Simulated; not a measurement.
**YbAs (Fm-3m): coupling and resistivity by level of theory**

Wanted: the spread of λ and resistivity of YbAs (Fm-3m) over levels of theory.

Method: DFT PBE, scalar-relativistic, plane waves, PAW; PAW set soft_1, in the first sound run; inputs show where later runs differ.

**What experiment says.**

For YbAs (earlier literature measurement), “Thermal Properties of Heavy Fermion Compound YbP” (2001, arxiv:cond-mat/0107085) quotes earlier work: Sommerfeld coefficient γ (electronic specific heat coefficient) 270 mJ/(mol K²).

## Step 1: The starting structure

The structure is cubic, space group Fm-3m (No. 225). The conventional cell has a = 5.698 Å, b = 5.698 Å, c = 5.698 Å, α = 90.00°, β = 90.00°, γ = 90.00°. Nearest to Yb lie 6 As at 2.85 Å. Nearest to As lie 6 Yb at 2.85 Å. Farther neighbours are not listed.

## Step 2: Relaxing cell and atoms

Lattice constant and positions set the bands and the force constants, so the cell is relaxed first.

Input file input.yaml:

```yaml
crystal:
  lattice:
    - [0.0, 2.849, 2.849]
    - [2.849, 0.0, 2.849]
    - [2.849, 2.849, 0.0]
  atoms:
    - { symbol: Yb, position: [0.0, 0.0, 0.0] }
    - { symbol: As, position: [0.5, 0.5, 0.5] }
kpoints:
  mp_grid: { grid: [10, 10, 10] }
hamiltonian:
  xc: pbe
  pseudopotentials: { kind: paw, paw: { folder: soft_1 } }
scf:
  occupations: { method: gaussian, width: 0.1 }
output:
  forces: true
  stress: true
  eigenvalues: true
relax:
  adjacent_minimum: "off"
  f_tol: 0.005
  max_steps: 80
  cell: { stress_tol: 0.05 }
```

Command:

```
dft run input.yaml --threads 16 --pin off --max-ram 92160MiB --backend cuda --events-out ev --progress --plain --runs-dir out --max-vram 78GiB
```

Numbers of over 12 decimals in the logs are rounded to 6 here.

Output:

```text
[the first part of the log is left out]
  E_hartree    = 3770.328932
  E_xc         = -235.183093
  E_vxc        = -265.958534  (∫ρ·V_xc dr)
  E_paw        = -9521.164131  (= ΣΔE_a)
  E_vpaw       = -316.645482  (= ΣTr[D̂ρ^β])
  E_aug_tail   = 0.000013  (compensation charges beyond the density's cutoff)
  E_ewald      = -5527.534177
  E_smearing   = -0.017105  (= −TS)
  E_closure    = -0.000000  (closes the sum)
  Σ components = -18653.765216   (vs F -18653.765216, Δ=0.00e0)
--- Forces (eV/Å), atoms counted from 1 ---
  atom   1  Yb    -0.00000000     0.00000000     0.00000000
  atom   2  As     0.00000000     0.00000000    -0.00000000
  max |Σ_I F_I| component: 2.15e-28 eV/Å
--- Stress (GPa, compression-positive) ---
        0.012886      -0.000000       0.000000
       -0.000000       0.012886      -0.000000
       -0.000000      -0.000000       0.012886
  P = ⅓ Tr σ = 0.0129 GPa (0.129 kbar)
--- Band table (eV; the first three rows and the last of 47) ---
  k-point 0: bands = ["-39.9733", "-22.9800", "-22.9800", "-22.9676", "-22.9676", "-22.9676", "-12.1297", "-12.1297", "-12.1297", "0.5328", "10.4396", "10.4396", "10.4396", "10.7725", "10.7991", "10.7991", "10.7991", "12.5643", "12.5643", "12.5643", "14.0614", "14.0614", "14.0614", "14.9666"]
  k-point 1: bands = ["-39.9730", "-22.9800", "-22.9800", "-22.9676", "-22.9676", "-22.9676", "-12.1450", "-12.1307", "-12.1307", "0.6443", "10.3088", "10.4289", "10.4289", "10.7744", "10.7926", "10.7926", "10.7993", "11.7274", "12.1339", "12.1339", "14.2254", "14.2895", "14.2895", "15.5812"]
  k-point 2: bands = ["-39.9720", "-22.9803", "-22.9803", "-22.9676", "-22.9674", "-22.9674", "-12.1845", "-12.1331", "-12.1331", "0.9559", "9.5963", "10.3865", "10.3865", "10.7765", "10.7769", "10.7769", "10.7999", "10.9863", "11.4644", "11.4644", "14.3440", "14.7863", "14.7863", "16.8239"]
  k-point 46: bands = ["-39.9683", "-22.9801", "-22.9794", "-22.9675", "-22.9669", "-22.9663", "-12.2294", "-12.2062", "-12.1826", "1.8387", "9.1693", "9.4041", "9.5779", "10.7228", "10.7351", "10.7476", "10.7547", "10.7742", "10.8348", "10.8956", "14.5618", "15.7772", "16.2056", "17.8148"]
--- Relaxed structure (4 steps of the walk, 4 accepted, 1 SCFs on fresh bases) ---
  F+E_penalty+E_count = -18653.76521595 eV   max|allowed force component| = 1.452e-28 eV/Å   (the final SCF, on the basis selected at the relaxed cell)
  cell:  # Å, volume = 48.9174 Å³
    - [0, 2.902759, 2.902759]
    - [2.902759, 0, 2.902759]
    - [2.902759, 2.902759, 0]
  atoms:
    - { symbol: Yb, position: [0, 0, 0] }
    - { symbol: As, position: [0.5, 0.5, 0.5] }
```

It took 10 s on 1 × NVIDIA GB200 with 16 threads of Arm Neoverse V2, shared host; peak memory 1.1 GiB; 21 s of CPU time.

The steps of the relaxation:

```csv
step,energy less that of the first step (eV),largest force component (eV/Å),pressure (GPa),volume (Å³)
1,0.0000,0.0000,3.64,46.25
2,-0.0155,0.0000,-2.03,50.83
3,-0.0283,0.0000,-0.19,49.09
4,-0.0284,0.0000,0.01,48.92
5,-0.0290,0.0000,0.01,48.92
```

The log counts 1 steps on a newly chosen plane-wave basis, not all of them marked here; energy and pressure can jump at such steps.

| conventional cell, symmetrised | before | after | change |
| --- | --- | --- | --- |
| a (Å) | 5.698 | 5.806 | +1.9 % |
| b (Å) | 5.698 | 5.806 | +1.9 % |
| c (Å) | 5.698 | 5.806 | +1.9 % |
| volume (Å³/atom) | 23.12 | 24.46 | +5.8 % |

The relaxed structure:

```
Yb As
1.0
     0.00000    2.90276    2.90276
     2.90276    0.00000    2.90276
     2.90276    2.90276    0.00000
Yb As
1 1
Cartesian
  0.0000 0.0000 0.0000
  2.9028 2.9028 2.9028
```

This step gave:

```
pressure          : 0.01289 GPa
volume per atom   : 24.46 Å³/atom
metallic on mesh  : yes
gap on the k-mesh : 0 eV
```

The largest force is now zero by symmetry and the largest stress component 0.013 GPa.

## Step 3: Tight relaxation (LDA, PAW)

The cell is relaxed at this level, with tight thresholds.

This step: DFT LDA, scalar-relativistic, plane waves, PAW; PAW set soft_1.

Input file input.yaml:

```yaml
crystal:
  lattice:
    - [0.0, 2.9027592354, 2.9027592354]
    - [2.9027592354, 0.0, 2.9027592354]
    - [2.9027592354, 2.9027592354, 0.0]
  atoms:
    - { symbol: Yb, position: [0.0, 0.0, 0.0] }
    - { symbol: As, position: [0.5, 0.5, 0.5] }
kpoints:
  mp_grid: { grid: [10, 10, 10] }
hamiltonian:
  xc: lda
  pseudopotentials: { kind: paw, paw: { folder: soft_1 }, xc_functional: pbe }
scf:
  occupations: { method: methfessel_paxton, width: 0.2 }
output:
  forces: true
  stress: true
  eigenvalues: true
relax:
  adjacent_minimum: "off"
  f_tol: 0.001
  max_steps: 60
  cell: { stress_tol: 0.01 }
```

Output:

```text
[the first part of the log is left out]
  E_xc         = -235.471627
  E_vxc        = -268.201089  (∫ρ·V_xc dr)
  E_paw        = -9204.537867  (= ΣΔE_a)
  E_vpaw       = -326.201434  (= ΣTr[D̂ρ^β])
  E_aug_tail   = -0.000000  (compensation charges beyond the density's cutoff)
  E_ewald      = -5715.639321
  E_core_change = 4.256303  (= ΣΔE_core)
  E_smearing   = 0.097502  (= −TS)
  E_closure    = -0.000000  (closes the sum)
  Σ components = -18336.937258   (vs F -18336.937258, Δ=0.00e0)
[...]
--- Stress (GPa, compression-positive) ---
       -0.006224      -0.000000      -0.000000
       -0.000000      -0.006224      -0.000000
       -0.000000      -0.000000      -0.006224
  P = ⅓ Tr σ = -0.0062 GPa (-0.062 kbar)
--- Band table (eV; the first three rows and the last of 47) ---
[...]
--- Relaxed structure (5 steps of the walk, 5 accepted, 1 SCFs on fresh bases) ---
[...]
cell:  # Å, volume = 44.2449 Å³
    - [0, 2.807228, 2.807228]
    - [2.807228, 0, 2.807228]
    - [2.807228, 2.807228, 0]
  atoms:
    - { symbol: Yb, position: [0, 0, 0] }
    - { symbol: As, position: [0.5, 0.5, 0.5] }
```

Elapsed: 12 s, on 1 × NVIDIA GB200 with 16 threads; peak memory 1.1 GiB.

The steps of the relaxation:

```csv
step,energy less that of the first step (eV),largest force component (eV/Å),pressure (GPa),volume (Å³)
1,0.0000,0.0000,-5.84,48.92
2,-0.0696,0.0000,3.95,42.11
3,-0.0934,0.0000,-0.58,44.61
4,-0.0942,0.0000,-0.05,44.27
5,-0.0942,0.0000,0.00,44.24
6,-0.0931,0.0000,-0.01,44.24
```

The log counts 1 steps on a newly chosen plane-wave basis, not all of them marked here; energy and pressure can jump at such steps.

```csv
"conventional cell, symmetrised",before,after,change
a (Å),5.806,5.614,-3.3 %
b (Å),5.806,5.614,-3.3 %
c (Å),5.806,5.614,-3.3 %
volume (Å³/atom),24.46,22.12,-9.6 %
```

The relaxed structure:

```
Yb As
1.0
     0.00000    2.80723    2.80723
     2.80723    0.00000    2.80723
     2.80723    2.80723    0.00000
Yb As
1 1
Direct
  0.00000 0.00000 0.00000
  0.50000 0.50000 0.50000
```

This step gave:

```
pressure        : -0.006224 GPa
volume per atom : 22.12 Å³/atom
```

The largest force is now zero by symmetry and the largest stress component 0.0062 GPa, small enough for phonons.

(Part 1 of 4 ends here.)

[Logs are printed without paths, hosts, clocks, repeated set-up lines and the standing remarks that a program may print on its own settings, such as how far it seeks lower states.]

[Hosts, paths, dates, database ids (printed as entryN), source tags and the programs' standing remarks are cut or masked in the printed files.]
